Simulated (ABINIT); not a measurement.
# A GW chain in ABINIT: MgTe (F-43m)

Wanted: ground state, empty states, screening and self-energy for MgTe (F-43m).

Method: PBE and many-body steps on it, plane waves, in ABINIT 10.8.3.

## (1) The starting structure

The structure is cubic, space group F-43m (No. 216). Conventional cell: a = 6.464 Å, b = 6.464 Å, c = 6.464 Å, α = 90.00°, β = 90.00°, γ = 90.00°. Nearest to Mg lie 4 Te at 2.80 Å. Te has 4 Mg at 2.80 Å nearest. Farther neighbours and most contacts between anions are not listed.

The cell and positions are those that the Materials Project relaxed with its own functionals (PBE, PBE+U or r2SCAN), kept fixed.

## (2) Ground state

This step: ABINIT 10.8.3; DFT, PBE with spin-orbit coupling, plane waves, norm-conserving pseudopotentials.

The ground-state density comes first.

File run.abi:

```
acell 3*1.0 Angstrom
rprim 
  0.000000000000 3.231998823900 3.231998823900
  3.231998823900 0.000000000000 3.231998823900
  3.231998823900 3.231998823900 0.000000000000
ntypat 2
znucl 12 52
natom 2
typat 1 2
xred 
  0.000000000000 0.000000000000 0.000000000000
  0.750000000000 0.750000000000 0.750000000000
pp_dirpath "pseudos"
pseudos "Mg.upf, Te.upf"
ecut 39
nspinor 2
ngkpt 4 4 4
nshiftk 1
shiftk 0 0 0
kptopt 1
chksymbreak 0
nband 44
occopt 1
tolvrs 1e-10
nstep 60
prtwf 0
optforces 0
optstress 0
indata_prefix "in"
outdata_prefix "out"
tmpdata_prefix "tmp"
```

Run with:

```
$ OMP_NUM_THREADS=1 mpirun -n 8 abinit run.abi > log
```

Numbers of over 12 decimals in the logs are rounded to 6 here.

The program printed:

```text
.Version 10.8.3 of ABINIT. v10.8.2 released Aug 2026.

 Symmetries : space group F-4 3 m (#216); Bravais cF (face-center cubic)
================================================================================
 Values of the parameters that define the memory need of the present run
     intxc =       0    ionmov =       0      iscf =       7    lmnmax =      16
     lnmax =      16     mgfft =      50  mpssoang =       5    mqgrid =    3001
     natom =       2  nloc_mem =       1    nspden =       1   nspinor =       2
    nsppol =       1      nsym =      24    n1xccc =    2501    ntypat =       2
    occopt =       1   xclevel =       2
-    mband =          44        mffmem =           1         mkmem =           1
       mpw =        5346          nfft =      125000          nkpt =           8
================================================================================
  Rough estimation (10% accuracy) of disk space for files :
================================================================================

--------------------------------------------------------------------------------
------------- Echo of variables that govern the present computation ------------
--------------------------------------------------------------------------------
 -outvars: echo values of preprocessed input variables --------
            acell      1.8897261259E+00  1.8897261259E+00  1.8897261259E+00 Bohr

      chksymbreak           0
             ecut      3.90000000E+01 Hartree
-          fftalg         312

              ixc     -101130
              kpt      0.00000000E+00  0.00000000E+00  0.00000000E+00
                       2.50000000E-01  0.00000000E+00  0.00000000E+00
                       5.00000000E-01  0.00000000E+00  0.00000000E+00
                       2.50000000E-01  2.50000000E-01  0.00000000E+00
                       5.00000000E-01  2.50000000E-01  0.00000000E+00
                      -2.50000000E-01  2.50000000E-01  0.00000000E+00
                       5.00000000E-01  5.00000000E-01  0.00000000E+00
                      -2.50000000E-01  5.00000000E-01  2.50000000E-01
         kptrlatt        4    0    0      0    4    0      0    0    4
          kptrlen      3.45497612E+01
P           mkmem           1
            natom           2
            nband          44
            ngfft          50      50      50
             nkpt           8
          nspinor           2
            nstep          60
             nsym          24
           ntypat           2
              occ      1.000000  1.000000  1.000000  1.000000  1.000000  1.000000
                       1.000000  1.000000  1.000000  1.000000  1.000000  1.000000
                       1.000000  1.000000  1.000000  1.000000  1.000000  1.000000
                       1.000000  1.000000  1.000000  1.000000  1.000000  1.000000
                       1.000000  1.000000  1.000000  1.000000  1.000000  1.000000
                       1.000000  1.000000  1.000000  1.000000  0.000000  0.000000
                       0.000000  0.000000  0.000000  0.000000  0.000000  0.000000
                       0.000000  0.000000
        optforces           0
        optstress           0
            prtwf           0
            rprim      0.0000000000E+00  3.2319988239E+00  3.2319988239E+00
                       3.2319988239E+00  0.0000000000E+00  3.2319988239E+00
                       3.2319988239E+00  3.2319988239E+00  0.0000000000E+00
          spgroup         216

           tolvrs      1.00000000E-10

             xred      0.0000000000E+00  0.0000000000E+00  0.0000000000E+00
                       7.5000000000E-01  7.5000000000E-01  7.5000000000E-01
            znucl       12.00000   52.00000

================================================================================

 chkinp: Checking input parameters for consistency.

================================================================================
== DATASET  1 ==================================================================
-   mpi_nproc: 8, omp_nthreads: 1 (-1 if OMP is not activated)

--- !DatasetInfo
iteration_state: {dtset: 1, }
dimensions: {natom: 2, nkpt: 8, mband: 44, nsppol: 1, nspinor: 2, nspden: 1, mpw: 5346, }
cutoff_energies: {ecut:  39.0, pawecutdg:  -1.0, }
electrons: {nelect:   3.40000000E+01, charge:   0.00000000E+00, occopt:   1.00000000E+00, tsmear:   1.00000000E-02, }

 Real(R)+Recip(G) space primitive vectors, cartesian coordinates (Bohr,Bohr^-1):
 R(1)=  0.0000000  6.1075926  6.1075926  G(1)= -0.0818653  0.0818653  0.0818653
 R(2)=  6.1075926  0.0000000  6.1075926  G(2)=  0.0818653 -0.0818653  0.0818653
 R(3)=  6.1075926  6.1075926  0.0000000  G(3)=  0.0818653  0.0818653 -0.0818653
 Unit cell volume ucvol=  4.5565924E+02 bohr^3
 Angles (23,13,12)=  6.00000000E+01  6.00000000E+01  6.00000000E+01 degrees

 getcut: wavevector=  0.0000  0.0000  0.0000  ngfft=  50  50  50
         ecut(hartree)=     39.000   => boxcut(ratio)=   2.05997

--- Pseudopotential description ------------------------------------------------
- Mg Generated using ONCVPSP code by D. R. Hamann
- 12.00000  10.00000  180419                  znucl, zion, pspdat
12 -101130 1 -1 1510                          pspcod,pspxc,lmax,lloc,mmax
     nproj     2     2     0     0
     spin-orbit psp
        nprojso     2     0     0
  pspatm : epsatm=    9.23082886
         --- l  ekb(1:nproj) -->
[...]
spin-orbit 1    0.014856    0.008372
 pspatm: atomic psp has been read  and splines computed

- Te Generated using ONCVPSP code by D. R. Hamann
- 52.00000  24.00000  180506                  znucl, zion, pspdat
12 -101130 2 -1 1324                          pspcod,pspxc,lmax,lloc,mmax
     nproj     2     4     2     0
     spin-orbit psp
        nprojso     4     4     0
  pspatm : epsatm=   29.25368682
         --- l  ekb(1:nproj) -->
[...]
1    3.247198   -0.734078    0.001154   -0.000653
             2   -3.345255   -0.978120
  spin-orbit 1    0.640020   -0.070179    0.052920   -0.003021
  spin-orbit 2    0.069297    0.023186   -0.000392   -0.000053
 pspatm: atomic psp has been read  and splines computed

   1.30847353E+03                                ecore*ucvol(ha*bohr**3)
--------------------------------------------------------------------------------

_setup2: Arith. and geom. avg. npw (full set) are    5307.953    5307.907

================================================================================

--- !BeginCycle
iteration_state: {dtset: 1, }
solver: {iscf: 7, nstep: 60, nline: 4, wfoptalg: 0, }
tolerances: {tolvrs: 1.00E-10, }

     iter   Etot(hartree)      deltaE(h)  residm     vres2
 ETOT  1  -340.16554976547    -3.402E+02 8.938E-01 6.950E+01
 ETOT  2  -340.55569313876    -3.901E-01 1.403E-03 9.042E+00
 ETOT  3  -340.55796031049    -2.267E-03 1.741E-04 1.353E+00
 ETOT  4  -340.55813309376    -1.728E-04 1.484E-05 1.071E-01
 ETOT  5  -340.55813813265    -5.039E-06 8.460E-05 2.387E-02
 ETOT  6  -340.55814077277    -2.640E-06 5.976E-06 1.670E-03
 ETOT  7  -340.55814082383    -5.106E-08 1.450E-05 5.330E-05
 ETOT  8  -340.55814083397    -1.014E-08 4.629E-06 2.123E-06
 ETOT  9  -340.55814083406    -9.396E-11 5.094E-06 4.432E-08
 ETOT 10  -340.55814083408    -1.540E-11 3.945E-06 3.416E-09
 ETOT 11  -340.55814083407     6.537E-12 4.463E-06 4.413E-10
 ETOT 12  -340.55814083408    -1.137E-11 3.361E-06 7.883E-12

 At SCF step   12       vres2   =  7.88E-12 < tolvrs=  1.00E-10 =>converged.

--- !ResultsGS
iteration_state: {dtset: 1, }
comment   : Summary of ground state results
lattice_vectors:
- [  0.0000000,   6.1075926,   6.1075926, ]
- [  6.1075926,   0.0000000,   6.1075926, ]
- [  6.1075926,   6.1075926,   0.0000000, ]
lattice_lengths: [   8.63744,    8.63744,    8.63744, ]
lattice_angles: [ 60.000,  60.000,  60.000, ] # degrees, (23, 13, 12)
lattice_volume:   4.5565924E+02
convergence: {deltae: -1.137E-11, res2:  7.883E-12, residm:  3.361E-06, diffor:  0.000E+00, }
etotal    :  -3.40558141E+02
entropy   :   0.00000000E+00
fermie    :   1.11481139E-01
cartesian_stress_tensor: null
pressure_GPa: null
xred      :
- [  0.0000E+00,   0.0000E+00,   0.0000E+00, Mg]
- [  7.5000E-01,   7.5000E-01,   7.5000E-01, Te]
cartesian_forces: null
force_length_stats: {min: null, max: null, mean: null, }

 Integrated electronic density in atomic spheres:
 ------------------------------------------------
 Atom  Sphere_radius  Integrated_density
    1        2.00000          8.27887966
    2        2.00000         19.95925861
================================================================================

 ----iterations are completed or convergence reached----

 Mean square residual over all n,k,spin=   10.277E-09; max=  33.610E-07
 reduced coordinates (array xred) for    2 atoms
       0.000000000000      0.000000000000      0.000000000000
       0.750000000000      0.750000000000      0.750000000000
 rms dE/dt=  0.0000E+00; max dE/dt=  0.0000E+00; dE/dt below (all hartree)
    1       0.000000000000      0.000000000000      0.000000000000
    2       0.000000000000      0.000000000000      0.000000000000

 cartesian coordinates (angstrom) at end:
    1      0.000000     0.000000     0.000000
    2      4.847998     4.847998     4.847998
 length scales=  1.889726125908  1.889726125908  1.889726125908 bohr
              =  1.000000000000  1.000000000000  1.000000000000 angstroms
 prteigrs : about to open file out_EIG
 Fermi (or HOMO) energy (hartree) =   0.11148   Average Vxc (hartree)=  -0.30292
 Eigenvalues (hartree) for nkpt=   8  k points:
 kpt#   1, nband= 44, wtk=  0.01563, kpt=  0.0000  0.0000  0.0000 (reduced coord)
  -5.69232   -5.69232   -4.10493   -4.10493   -3.74795   -3.74795   -3.74795   -3.74795
  -2.66013   -2.66013   -1.44579   -1.44579   -1.43519   -1.43519   -1.43519   -1.43519
  -1.21645   -1.21645   -1.21645   -1.21645   -1.16287   -1.16287   -1.16271   -1.16271
  -1.16271   -1.16271   -0.27193   -0.27193    0.08051    0.08051    0.11148    0.11148
   0.11148    0.11148    0.19028    0.19028    0.30241    0.30241    0.30241    0.30241
   0.30242    0.30242    0.41964    0.41964
 prteigrs : prtvol=0 or 1, do not print more k-points.

--- !EnergyTerms
iteration_state     : {dtset: 1, }
comment             : Components of total free energy in Hartree
kinetic             :  1.28474579210798E+02
hartree             :  1.34969726599445E+02
xc                  : -4.48096194900121E+01
Ewald energy        : -1.42621497803528E+02
psp_core            :  2.87160540824921E+00
local_psp           : -3.86173011070137E+02
non_local_psp       : -3.32699236888984E+01
total_energy        : -3.40558140834083E+02
total_energy_eV     : -9.26705910944944E+03
band_energy         : -6.06064135352063E+01

== END DATASET(S) ==============================================================
================================================================================

 -outvars: echo values of variables after computation  --------
           etotal     -3.4055814083E+02
            nband          44
             nkpt           8
          spgroup         216
 [... the other variables as echoed above ...]

 Calculation completed.
```

Elapsed: 30 s, on 8 MPI ranks of Arm Neoverse V1, shared host; peak memory 0.77 GiB.

This step gave:

| Quantity | Value |
| --- | --- |
| total energy | -9267.0591 eV |
| gap | 2.144 eV |
| k of the valence top | 0, 0, 0 |
| k of the conduction bottom | 0, 0, 0 |
| least direct gap | 2.144 eV |

The gap is direct, at Γ.

## (3) Bands along the symmetry lines

Levels along a band path, at the cheap level, show where the edges lie and whether the meshes to come will hold them.

File run.abi:

```
acell 3*1.0 Angstrom
rprim 
  0.000000000000 3.231998823900 3.231998823900
  3.231998823900 0.000000000000 3.231998823900
  3.231998823900 3.231998823900 0.000000000000
ntypat 2
znucl 12 52
natom 2
typat 1 2
xred 
  0.000000000000 0.000000000000 0.000000000000
  0.750000000000 0.750000000000 0.750000000000
pp_dirpath "pseudos"
pseudos "Mg.upf, Te.upf"
ecut 39
nspinor 2
iscf -2
irdden 1
kptopt 0
nkpt 26
kpt 
  0.00000000 0.00000000 0.00000000
  -0.12500000 -0.12500000 0.00000000
  -0.25000000 -0.25000000 0.00000000
  -0.37500000 -0.37500000 0.00000000
  -0.50000000 -0.50000000 0.00000000
  -0.46875000 -0.46875000 0.06250000
  -0.43750000 -0.43750000 0.12500000
  -0.40625000 -0.40625000 0.18750000
  -0.37500000 -0.37500000 0.25000000
  -0.37500000 0.00000000 0.37500000
  -0.28125000 0.00000000 0.28125000
  -0.18750000 0.00000000 0.18750000
  -0.09375000 0.00000000 0.09375000
  0.00000000 0.00000000 0.00000000
  0.00000000 0.00000000 0.12500000
  0.00000000 0.00000000 0.25000000
  0.00000000 0.00000000 0.37500000
  -0.00000000 -0.00000000 0.50000000
  -0.12500000 -0.06250000 0.43750000
  -0.25000000 -0.12500000 0.37500000
  -0.37500000 -0.18750000 0.31250000
  -0.50000000 -0.25000000 0.25000000
  -0.50000000 -0.31250000 0.18750000
  -0.50000000 -0.37500000 0.12500000
  -0.50000000 -0.43750000 0.06250000
  -0.50000000 -0.50000000 0.00000000
istwfk *1
nband 50
nbdbuf 6
tolwfr 1e-08
nstep 40
prtwf 0
prtvol 0
indata_prefix "in"
outdata_prefix "out"
tmpdata_prefix "tmp"
```

The program printed:

```text
.Version 10.8.3 of ABINIT. v10.8.2 released Aug 2026.

 Symmetries : space group F-4 3 m (#216); Bravais cF (face-center cubic)
[... echo of the input left out ...]
== DATASET  1 ==================================================================
-   mpi_nproc: 8, omp_nthreads: 1 (-1 if OMP is not activated)

--- !DatasetInfo
iteration_state: {dtset: 1, }
dimensions: {natom: 2, nkpt: 26, mband: 50, nsppol: 1, nspinor: 2, nspden: 1, mpw: 5346, }
cutoff_energies: {ecut:  39.0, pawecutdg:  -1.0, }
electrons: {nelect:   3.40000000E+01, charge:   0.00000000E+00, occopt:   1.00000000E+00, tsmear:   1.00000000E-02, }

 Real(R)+Recip(G) space primitive vectors, cartesian coordinates (Bohr,Bohr^-1):
 R(1)=  0.0000000  6.1075926  6.1075926  G(1)= -0.0818653  0.0818653  0.0818653
 R(2)=  6.1075926  0.0000000  6.1075926  G(2)=  0.0818653 -0.0818653  0.0818653
 R(3)=  6.1075926  6.1075926  0.0000000  G(3)=  0.0818653  0.0818653 -0.0818653
 Unit cell volume ucvol=  4.5565924E+02 bohr^3
 Angles (23,13,12)=  6.00000000E+01  6.00000000E+01  6.00000000E+01 degrees

 getcut: wavevector=  0.0000  0.0000  0.0000  ngfft=  50  50  50
         ecut(hartree)=     39.000   => boxcut(ratio)=   2.05997

--- Pseudopotential description ------------------------------------------------
- Mg Generated using ONCVPSP code by D. R. Hamann
- 12.00000  10.00000  180419                  znucl, zion, pspdat
12 -101130 1 -1 1510                          pspcod,pspxc,lmax,lloc,mmax
     nproj     2     2     0     0
     spin-orbit psp
        nprojso     2     0     0
  pspatm : epsatm=    9.23082886
         --- l  ekb(1:nproj) -->
             0   -0.808337    2.250316
             1   -6.469007   -2.503128
  spin-orbit 1    0.014856    0.008372
 pspatm: atomic psp has been read  and splines computed

- Te Generated using ONCVPSP code by D. R. Hamann
- 52.00000  24.00000  180506                  znucl, zion, pspdat
12 -101130 2 -1 1324                          pspcod,pspxc,lmax,lloc,mmax
     nproj     2     4     2     0
     spin-orbit psp
        nprojso     4     4     0
  pspatm : epsatm=   29.25368682
         --- l  ekb(1:nproj) -->
             0   -0.390379    9.116819
             1    3.247198   -0.734078    0.001154   -0.000653
[...]
spin-orbit 1    0.640020   -0.070179    0.052920   -0.003021
  spin-orbit 2    0.069297    0.023186   -0.000392   -0.000053
 pspatm: atomic psp has been read  and splines computed

--------------------------------------------------------------------------------

================================================================================
 prteigrs : about to open file out_EIG
 Non-SCF case, kpt    1 (  0.00000  0.00000  0.00000), residuals and eigenvalues=
  3.64E-09  4.98E-09  1.24E-09  2.63E-09  9.12E-10  1.13E-09  1.88E-09  4.11E-09
  2.49E-09  7.71E-09  2.23E-09  9.42E-09  1.67E-09  2.15E-09  5.41E-09  7.86E-09
[...]
Non-SCF case, kpt    2 ( -0.12500 -0.12500  0.00000), residuals and eigenvalues=
[...]
5.66E-06  7.54E-06
[...]
Non-SCF case, kpt    3 ( -0.25000 -0.25000  0.00000), residuals and eigenvalues=
[...]
Non-SCF case, kpt   25 ( -0.50000 -0.43750  0.06250), residuals and eigenvalues=
[...]
Non-SCF case, kpt   26 ( -0.50000 -0.50000  0.00000), residuals and eigenvalues=
[...]
2.3161E-01  2.3161E-01  4.4469E-01  4.4469E-01  4.6069E-01  4.6069E-01
  4.6864E-01  4.6864E-01  5.2186E-01  5.2187E-01  5.2337E-01  5.2338E-01
[...]
--- !ResultsGS
iteration_state: {dtset: 1, }
comment   : Summary of ground state results
lattice_vectors:
- [  0.0000000,   6.1075926,   6.1075926, ]
- [  6.1075926,   0.0000000,   6.1075926, ]
- [  6.1075926,   6.1075926,   0.0000000, ]
lattice_lengths: [   8.63744,    8.63744,    8.63744, ]
lattice_angles: [ 60.000,  60.000,  60.000, ] # degrees, (23, 13, 12)
lattice_volume:   4.5565924E+02
convergence: {deltae:  0.000E+00, res2:  0.000E+00, residm:  9.997E-09, diffor:  0.000E+00, }
etotal    :  -3.40558141E+02
entropy   :   0.00000000E+00
fermie    :   1.11481139E-01
cartesian_stress_tensor: null
pressure_GPa: null
xred      :
- [  0.0000E+00,   0.0000E+00,   0.0000E+00, Mg]
- [  7.5000E-01,   7.5000E-01,   7.5000E-01, Te]
cartesian_forces: null
force_length_stats: {min: null, max: null, mean: null, }

 Integrated electronic density in atomic spheres:
 ------------------------------------------------
 Atom  Sphere_radius  Integrated_density
[...]
================================================================================

 ----iterations are completed or convergence reached----

 Mean square residual over all n,k,spin=   41.638E-10; max=  99.975E-10
 reduced coordinates (array xred) for    2 atoms
       0.000000000000      0.000000000000      0.000000000000
       0.750000000000      0.750000000000      0.750000000000

 cartesian coordinates (angstrom) at end:
    1      0.000000     0.000000     0.000000
    2      4.847998     4.847998     4.847998
 length scales=  1.889726125908  1.889726125908  1.889726125908 bohr
              =  1.000000000000  1.000000000000  1.000000000000 angstroms
 prteigrs : about to open file out_EIG
 Eigenvalues (hartree) for nkpt=  26  k points:
 kpt#   1, nband= 50, wtk=  1.00000, kpt=  0.0000  0.0000  0.0000 (reduced coord)
[...]
kpt#   2, nband= 50, wtk=  1.00000, kpt= -0.1250 -0.1250  0.0000 (reduced coord)
[...]
kpt#   3, nband= 50, wtk=  1.00000, kpt= -0.2500 -0.2500  0.0000 (reduced coord)
[...]
kpt#  25, nband= 50, wtk=  1.00000, kpt= -0.5000 -0.4375  0.0625 (reduced coord)
[...]
0.54367    0.54380
 kpt#  26, nband= 50, wtk=  1.00000, kpt= -0.5000 -0.5000  0.0000 (reduced coord)
[...]
0.06580    0.06580    0.20622    0.20622    0.23161    0.23161    0.44469    0.44469
   0.46069    0.46069    0.46864    0.46864    0.52186    0.52187    0.52337    0.52338
   0.53884    0.54117

== END DATASET(S) ==============================================================
================================================================================

 -outvars: echo values of variables after computation  --------
            nband          50
             nkpt          26
          spgroup         216
 [... the other variables as echoed above ...]

 Calculation completed.
```

Run time: 48 s. Hardware: 8 MPI ranks; peak memory 0.78 GiB.

Numbers from this step:

```
gap                        : 2.144 eV
k of the valence top       : 0, 0, 0
k of the conduction bottom : 0, 0, 0
least direct gap           : 2.144 eV
```

The gap is 2.144 eV, as in the run before at this level.

The electronic bands at the labelled points (eV, zero at the top of the highest filled band):

```tsv
point	band 31	band 32	band 33	band 34	band 35	band 36	band 37	band 38
Γ	0.00	0.00	0.00	0.00	2.14	2.14	5.20	5.20
halfway	-1.13	-1.13	-0.72	-0.72	3.71	3.71	3.91	3.91
X	-1.64	-1.64	-1.24	-1.24	2.58	2.58	3.27	3.27
halfway	-1.89	-1.74	-1.32	-1.29	2.82	2.83	3.67	3.75
U	-2.39	-2.07	-1.20	-1.17	3.18	3.19	4.87	5.01
jump to K	-2.39	-2.07	-1.20	-1.17	3.18	3.19	4.87	5.01
halfway	-1.40	-1.21	-0.44	-0.41	3.95	4.05	5.04	5.14
Γ	0.00	0.00	0.00	0.00	2.14	2.14	5.20	5.20
halfway	-0.73	-0.73	-0.24	-0.24	3.18	3.18	5.52	5.52
L	-0.94	-0.94	-0.44	-0.44	2.94	2.94	5.26	5.26
halfway	-1.88	-1.66	-1.03	-0.95	4.00	4.10	4.59	4.63
W	-2.44	-1.96	-1.69	-1.63	4.29	4.30	5.25	5.48
halfway	-1.98	-1.76	-1.49	-1.46	3.22	3.22	3.94	4.03
X	-1.64	-1.64	-1.24	-1.24	2.58	2.58	3.27	3.27
```

[end of part 1 of 2]

[Paths, hosts, dates, memory and timing lines, banners, echoed tables and standing remarks are left out of the program output.]

[Logs are printed without paths, hosts, clocks, repeated set-up lines and the standing remarks that a program may print on its own settings, such as how far it seeks lower states.]

[Runs of the session that timed out or met a known fault of the program may be left out.]

[Hosts, paths, dates, database ids (printed as entryN), source tags and the programs' standing remarks are cut or masked in the printed files.]

[G0W0 gaps are taken among the corrected bands and points alone; a level outside them can change the order at an edge.]

[Where the unnamed code stands beside ABINIT at settings called matched, ABINIT's density can come from a denser mesh and the files from another edition; pairs whose starting gaps differed by over 0.03 eV were left out, so agreement reads better than it is.]
